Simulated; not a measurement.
# What other settings do to the phonons of NbC (Niobocarbide, Fm-3m), part 2 of 2

Aim: a phonon run on NbC (Niobocarbide, Fm-3m) at the usual settings, then tests of other inputs against it.

DFT PBEsol, scalar-relativistic, plane waves, PAW; PAW set soft_1.

So far, highest frequency on the path or at a solved wavevector (cm⁻¹): step 3 (the dispersion) 656; step 4 (q mesh 2×2×2, other threshold) 656.

## Step 5: Test: shifted k mesh

The change under test: shifted k mesh. A shifted mesh samples other points and can lower the symmetry. Against the base run the input also has a 2×2×2 q mesh.

input.yaml reads:

```yaml
crystal:
  lattice:
    - [0.0, 2.2248820238, 2.2248820238]
    - [2.2248820238, 0.0, 2.2248820238]
    - [2.2248820238, 2.2248820238, 0.0]
  atoms:
    - { symbol: Nb, position: [0.0, 0.0, 0.0] }
    - { symbol: C, position: [0.5, 0.5, 0.5] }
kpoints:
  mp_grid: { grid: [16, 16, 16], shift: [0.5, 0.5, 0.5] }
hamiltonian:
  xc: pbesol
  pseudopotentials: { kind: paw, paw: { folder: soft_1 }, xc_functional: pbe }
scf:
  occupations: { method: methfessel_paxton, width: 0.2 }
output:
  eigenvalues: true
phonons:
  method: dfpt
  qmesh: [2, 2, 2]
  temperatures: { t_max: 1000, t_step: 50 }
  qpath:
    path:
      - [[0.0, 0.0, 0.0], [0.5, 0.0, 0.5], [0.625, 0.25, 0.625]]
      - [[0.375, 0.375, 0.75], [0.0, 0.0, 0.0], [0.5, 0.5, 0.5], [0.5, 0.25, 0.75], [0.5, 0.0, 0.5]]
    npoints: 10
```

Launch:

```console
$ dft run input.yaml --threads 4 --pin off --max-ram 10240MiB --backend cpu --events-out ev --progress --plain --runs-dir out
```

Numbers of over 12 decimals in the logs are rounded to 6 here.

What it wrote:

```text
Warning: crystal.symmetry: narrowed to the stabiliser of the k-point mesh — unitary ops 48 → 12; excluded 36 operations that carry a point of the 16×16×16 mesh (shift [0.5, 0.5, 0.5]) off the mesh (the run samples exactly the mesh kpoints.mp_grid names, as under crystal.symmetry.detect: false, and its converged state has the mesh's symmetry, not the crystal's; ε∞, the Born charges and the force constants of a linear  [...]
[...]
Crystal: 2 atoms, lattice volume = 22.027 Å³
Basis set: ecut = 420 eV, 411 PW (Γ), exchange–correlation on 48×48×48 points (8 copies of the dense FFT grid, shifted against one another)
Bands: 13, of which v1, the nominal top of the filled ones, is band 9 counted from 1 (8 counted from 0)
Symmetry: 12 space group operations
k-points: 408 of 4096
[...]
SCF iter   1: F=—  HF=-4745.563635 eV  |F-HF|=—  |Δ(HF+E_count)|=         —  Δρ=1.61e-1  dr2=8.31e0  ethr=3.10e-3  ⟨swp⟩=5.0  Hψ=56429  notcnv=0  defer=4
[...]
SCF iter   9: F=-4743.416064 eV  HF=-4743.416064 eV  |F-HF|=2.73e-12  |Δ(HF+E_count)|=  2.73e-12  S|Δr|=    0.00e0  Δρ=1.52e-7  dr2=3.20e-12  ethr=1.00e-12  ⟨swp⟩=10.3  Hψ=33825  notcnv=0
SCF 1 converged in 9 iterations: F = -4743.416064 eV  dr2 = 3.20e-12
[...]
SCF converged after 9 iterations
[...]
Free energy (F): -4743.416064 eV
[...]
Internal energy: -4743.415016 eV  (E = F + TS)
E sigma→0 (E₀):  -4743.415802 eV
Entropy (-TS):   -0.001048 eV (-0.524 meV/atom)
Fermi energy:    19.001068 eV
[...]
--- Band table (eV; the first three rows and the last of 408) ---
  k-point 0: bands = [... 5 lower, 17.4839, 17.5997, 17.5997, 18.4595, 18.4595, 18.8422, 19.7058, 19.7058, ... 4 higher]
  k-point 1: bands = [... 5 lower, 17.0050, 17.1854, 17.3657, 17.7891, 18.4641, 19.1789, 20.2526, 20.8901, ... 4 higher]
  k-point 2: bands = [... 5 lower, 16.0638, 16.4052, 16.5335, 18.0857, 18.5514, 19.5355, 21.4901, 22.2196, ... 4 higher]
  k-point 407: bands = [... 5 lower, 11.4188, 13.8261, 13.8657, 21.0300, 21.1184, 22.5219, 25.0738, 27.8252, ... 4 higher]
[...]
ASR residual: 1.025e-4 → 0.000e0 eV/Å²; symmetrization residual: 1.511e-6 eV/Å²
  The mean over the crystal's operations that its state keeps, some of which do not keep the k mesh, moved the zone centre's force constants by up to 6.747e-2 eV/Å²
  ASR residual per site (eV/Å²): 1.02e-4 4.15e-5
  Γ frequencies (cm⁻¹): 0.00 0.00 0.00 541.44 541.44 541.44
--- Phonons (arbitrary-q DFPT): 4 irreducible q on the 2×2×2 mesh ---
[...]
interpolated dispersion: 62 rows × 6 modes
[...]
```

The job ended after 2.1 min (4 threads of Intel Xeon Platinum 8488C (Sapphire Rapids), shared host; peak memory 2 GiB; 7.5 min of CPU time).

This step gave:

* sum-rule residual before enforcement: 1.02e-4 eV/Å²
* highest frequency on the path or at a solved wavevector: 657 cm⁻¹
* mean frequency: 374.5 cm⁻¹
* highest optical mode at the zone centre (no LO-TO term): 541.4 cm⁻¹
* lowest optical zone-centre mode: 541.4 cm⁻¹
* lowest mode on the q mesh (acoustic modes at Γ apart): 112.5 cm⁻¹
* edges of the widest gap between branches, on path and mesh: 243.5, 541.4 cm⁻¹

Frequencies (cm⁻¹) solved at each irreducible wavevector; negative means imaginary. Frequencies by wavevector, by row:

```csv
q in reciprocal lattice units,star,mode 1,mode 2,mode 3,mode 4,mode 5,mode 6
0 0 0,1,0,0,0,541.4,541.4,541.4
0 0 -0.5,3,112.5,112.5,149.8,595.7,595.7,657
0 -0.5 -0.5,3,207.6,207.6,243.5,556.6,556.6,592
-0.5 -0.5 -0.5,1,112.5,112.5,149.8,595.7,595.7,657
```

Patterns of degenerate modes are one choice out of their space. The modes at Γ (shares of kinetic energy by element, %):

```csv
mode,frequency (cm⁻¹),symmetry,Nb %,C %
1,0.0,acoustic,89,11
2,0.0,acoustic,89,11
3,0.0,acoustic,89,11
4,541.4,T1u,11,89
5,541.4,T1u,11,89
6,541.4,T1u,11,89
```

With shifted k mesh the modes at Γ move by up to 3.7 cm⁻¹.

## Step 6: Test: cold smearing 0.2 eV

The change under test: cold smearing 0.2 eV. Smearing changes how the states near the Fermi level or the gap screen a displacement. Against the base run the input also has a 2×2×2 q mesh.

Edit input.yaml of step 5 so:

```diff
@@ -9,3 +9,3 @@
 kpoints:
-  mp_grid: { grid: [16, 16, 16], shift: [0.5, 0.5, 0.5] }
+  mp_grid: { grid: [16, 16, 16] }
 hamiltonian:
@@ -14,3 +14,3 @@
 scf:
-  occupations: { method: methfessel_paxton, width: 0.2 }
+  occupations: { method: cold, width: 0.2 }
 output:
```

What it wrote:

```text
[...]
Crystal: 2 atoms, lattice volume = 22.027 Å³
Basis set: ecut = 420 eV, 411 PW (Γ), exchange–correlation on 48×48×48 points (8 copies of the dense FFT grid, shifted against one another)
Bands: 13, of which v1, the nominal top of the filled ones, is band 9 counted from 1 (8 counted from 0)
Symmetry: 48 space group operations
k-points: 145 of 4096
[...]
SCF iter   1: F=—  HF=-4745.563674 eV  |F-HF|=—  |Δ(HF+E_count)|=         —  Δρ=1.61e-1  dr2=8.30e0  ethr=3.10e-3  ⟨swp⟩=5.0  Hψ=20228  notcnv=0  defer=1
[...]
SCF iter   9: F=-4743.416070 eV  HF=-4743.416070 eV  |F-HF|=3.64e-12  |Δ(HF+E_count)|=  2.73e-11  S|Δr|=    0.00e0  Δρ=3.30e-8  dr2=5.89e-14  ethr=1.00e-12  ⟨swp⟩=10.6  Hψ=12350  notcnv=0
SCF 1 converged in 9 iterations: F = -4743.416070 eV  dr2 = 5.89e-14
[...]
SCF converged after 9 iterations
[...]
Free energy (F): -4743.416070 eV
[...]
Internal energy: -4743.415683 eV  (E = F + TS)
E sigma→0 (E₀):  -4743.415941 eV
Entropy (-TS):   -0.000386 eV (-0.193 meV/atom)
Fermi energy:    18.964462 eV
[...]
--- Band table (eV; the first three rows and the last of 145) ---
  k-point 0: bands = [... 5 lower, 17.6175, 17.6175, 17.6175, 18.7606, 18.7606, 18.7606, 19.3342, 19.3342, ... 4 higher]
  k-point 1: bands = [... 5 lower, 17.1554, 17.4559, 17.4559, 18.1584, 18.1584, 19.0261, 20.2985, 20.2985, ... 4 higher]
  k-point 2: bands = [... 5 lower, 16.2644, 16.6668, 16.6668, 18.2265, 18.2265, 19.4044, 21.6097, 21.6097, ... 4 higher]
  k-point 144: bands = [... 5 lower, 14.2757, 14.5434, 14.5434, 20.5402, 20.5402, 22.3055, 24.2764, 24.5438, ... 4 higher]
[...]
ASR residual: 1.349e-5 → 0.000e0 eV/Å²; symmetrization residual: 1.556e-6 eV/Å²
  ASR residual per site (eV/Å²): 1.35e-5 1.74e-6
  Γ frequencies (cm⁻¹): 0.00 0.00 0.00 543.69 543.69 543.69
--- Phonons (arbitrary-q DFPT): 3 irreducible q on the 2×2×2 mesh ---
[...]
interpolated dispersion: 62 rows × 6 modes
[...]
```

Elapsed: 38 s, on 4 threads; peak memory 1.2 GiB.

Numbers from this step:

| Quantity | Value |
| --- | --- |
| sum-rule residual before enforcement | 1.35e-5 eV/Å² |
| highest frequency on the path or at a solved wavevector | 653.1 cm⁻¹ |
| mean frequency | 373.7 cm⁻¹ |
| highest optical mode at the zone centre (no LO-TO term) | 543.7 cm⁻¹ |
| lowest optical zone-centre mode | 543.7 cm⁻¹ |
| lowest mode on the q mesh (acoustic modes at Γ apart) | 110.5 cm⁻¹ |
| edges of the widest gap between branches, on path and mesh | 242.3, 543.7 cm⁻¹ |

Frequencies (cm⁻¹) solved at each irreducible wavevector; negative means imaginary. Frequencies by wavevector, by row:

```csv
q in reciprocal lattice units,star,mode 1,mode 2,mode 3,mode 4,mode 5,mode 6
0 0 0,1,0,0,0,543.7,543.7,543.7
0 0 -0.5,4,110.5,110.5,142.9,595.3,595.3,653.1
0 -0.5 -0.5,3,207.2,207.2,242.3,558.5,558.5,595.1
```

Patterns of degenerate modes are one choice out of their space. Modes at Γ, with each element's share of the kinetic energy:

```csv
mode,frequency (cm⁻¹),symmetry,Nb %,C %
1,0.0,acoustic,89,11
2,0.0,acoustic,89,11
3,0.0,acoustic,89,11
4,543.7,T1u,11,89
5,543.7,T1u,11,89
6,543.7,T1u,11,89
```

With cold smearing 0.2 eV the modes at Γ move by up to 1.4 cm⁻¹.

## Step 7: Test: listed wavevectors

The change under test: listed wavevectors. Wavevectors can be solved one by one, with no interpolation.

input.yaml, the sections that differ from step 6:

```yaml
scf:
  occupations: { method: methfessel_paxton, width: 0.2 }
phonons:
  method: dfpt
  qpoints: [[0.5, 0, 0], [0.5, 0.5, 0], [0.25, 0, 0]]
# crystal, kpoints, hamiltonian, output: as in step 6
```

What it wrote:

```text
[...]
Crystal: 2 atoms, lattice volume = 22.027 Å³
Basis set: ecut = 420 eV, 411 PW (Γ), exchange–correlation on 48×48×48 points (8 copies of the dense FFT grid, shifted against one another)
Bands: 13, of which v1, the nominal top of the filled ones, is band 9 counted from 1 (8 counted from 0)
Symmetry: 48 space group operations
k-points: 145 of 4096
[...]
SCF iter   1: F=—  HF=-4745.563192 eV  |F-HF|=—  |Δ(HF+E_count)|=         —  Δρ=1.61e-1  dr2=8.31e0  ethr=3.10e-3  ⟨swp⟩=5.0  Hψ=20228  notcnv=0  defer=1
[...]
SCF iter   9: F=-4743.416643 eV  HF=-4743.416643 eV  |F-HF|=0.00e0  |Δ(HF+E_count)|=  2.73e-12  S|Δr|=    0.00e0  Δρ=2.97e-8  dr2=2.87e-14  ethr=1.00e-12  ⟨swp⟩=10.4  Hψ=12262  notcnv=0
SCF 1 converged in 9 iterations: F = -4743.416643 eV  dr2 = 2.87e-14
[...]
SCF converged after 9 iterations
[...]
Free energy (F): -4743.416643 eV
[...]
Internal energy: -4743.416509 eV  (E = F + TS)
E sigma→0 (E₀):  -4743.416610 eV
Entropy (-TS):   -0.000135 eV (-0.067 meV/atom)
Fermi energy:    18.956881 eV
[...]
--- Band table (eV; the first three rows and the last of 145) ---
  k-point 0: bands = [... 5 lower, 17.6166, 17.6166, 17.6166, 18.7622, 18.7622, 18.7622, 19.3332, 19.3332, ... 4 higher]
  k-point 1: bands = [... 5 lower, 17.1550, 17.4555, 17.4555, 18.1584, 18.1584, 19.0272, 20.2985, 20.2985, ... 4 higher]
  k-point 2: bands = [... 5 lower, 16.2644, 16.6671, 16.6671, 18.2258, 18.2258, 19.4049, 21.6098, 21.6098, ... 4 higher]
  k-point 144: bands = [... 5 lower, 14.2763, 14.5435, 14.5435, 20.5402, 20.5402, 22.3040, 24.2757, 24.5431, ... 4 higher]
[...]
ASR residual: 6.149e-6 → 0.000e0 eV/Å²; symmetrization residual: 1.571e-6 eV/Å²
  ASR residual per site (eV/Å²): 6.15e-6 1.98e-7
  Γ frequencies (cm⁻¹): 0.00 0.00 0.00 545.13 545.13 545.13
[...]
--- Phonons (arbitrary-q DFPT): 3 explicit q-points ---
  q = [0.5, 0, 0] (2 solved perturbations on 1098 of 4096 k-point pairs; hermiticity 1.05e-14, symmetrization 6.87e-15): 112.89 112.89 153.98 596.50 596.50 656.08
  q = [0.5, 0.5, 0] (4 solved perturbations in 1940 linear systems a pass and spin channel, the states on 621 of 4096 k-point pairs; hermiticity 2.08e-7, symmetrization 2.55e-14): 207.87 207.87 241.96 561.15 561.15 596.04
[...]
```

Wall time 78 s (4 threads); peak memory 2 GiB.

This step gave:

* sum-rule residual before enforcement: 6.15e-6 eV/Å²
* highest optical mode at the zone centre (no LO-TO term): 545.1 cm⁻¹
* lowest optical zone-centre mode: 545.1 cm⁻¹

Frequencies (cm⁻¹) solved at each listed wavevector; negative means imaginary. Points related by symmetry give equal rows. Frequencies by wavevector, by row:

```csv
q in reciprocal lattice units,mode 1,mode 2,mode 3,mode 4,mode 5,mode 6
0.5 0 0,112.9,112.9,154,596.5,596.5,656.1
0.5 0.5 0,207.9,207.9,242,561.1,561.1,596
0.25 0 0,144.2,144.2,222.3,571.8,571.8,622.2
```

Patterns of degenerate modes are one choice out of their space. Modes at Γ, with each element's share of the kinetic energy:

```csv
mode,frequency (cm⁻¹),symmetry,Nb %,C %
1,0.0,acoustic,89,11
2,0.0,acoustic,89,11
3,0.0,acoustic,89,11
4,545.1,T1u,11,89
5,545.1,T1u,11,89
6,545.1,T1u,11,89
```

Solved one by one, the lowest modes are 112.9 cm⁻¹ at q = (0.5, 0, 0), 207.9 cm⁻¹ at q = (0.5, 0.5, 0) and 144.2 cm⁻¹ at q = (0.25, 0, 0).

## Step 8: Results

```yaml
highest_optical_mode_at_the_zone_centre_no_lo_to_term_base: 545 cm⁻¹
lowest_optical_zone_centre_mode_base: 545 cm⁻¹
highest_optical_mode_at_the_zone_centre_no_lo_to_term_scf_threshold_0p001_ev: 545 cm⁻¹
lowest_optical_zone_centre_mode_scf_threshold_0p001_ev: 545 cm⁻¹
highest_optical_mode_at_the_zone_centre_no_lo_to_term_shifted_k_mesh: 541 cm⁻¹
lowest_optical_zone_centre_mode_shifted_k_mesh: 541 cm⁻¹
highest_optical_mode_at_the_zone_centre_no_lo_to_term_cold_smearing_0p2_ev: 544 cm⁻¹
lowest_optical_zone_centre_mode_cold_smearing_0p2_ev: 544 cm⁻¹
highest_optical_mode_at_the_zone_centre_no_lo_to_term_listed_wavevectors: 545 cm⁻¹
lowest_optical_zone_centre_mode_listed_wavevectors: 545 cm⁻¹
```

In words: Of the tests that ran, the largest move (3.7 cm⁻¹) comes with shifted k mesh. With SCF threshold 0.001 eV the modes at Γ move by less than 0.1 cm⁻¹. The program converged the ground state far past the typed threshold, as a response run does, so the frequencies hardly move; the sum-rule residuals can still show it. With shifted k mesh the modes at Γ move by up to 3.7 cm⁻¹. With cold smearing 0.2 eV the modes at Γ move by up to 1.4 cm⁻¹. Solved one by one, the lowest modes are 112.9 cm⁻¹ at q = (0.5, 0, 0), 207.9 cm⁻¹ at q = (0.5, 0.5, 0) and 144.2 cm⁻¹ at q = (0.25, 0, 0). With no gap, or one that is small against the smearing, the frequencies hang on the k mesh and the smearing, most of all near Kohn anomalies. The phonon runs are without spin polarisation, although the cell has an odd electron count. The PAW files were made for PBE and serve the other functionals too. These are harmonic frequencies at zero temperature: anharmonic shifts, linewidths and thermal expansion are left out.

[Logs are printed without paths, hosts, clocks, repeated set-up lines and the standing remarks that a program may print on its own settings, such as how far it seeks lower states.]

[Hosts, paths, dates, database ids (printed as entryN), source tags and the programs' standing remarks are cut or masked in the printed files.]
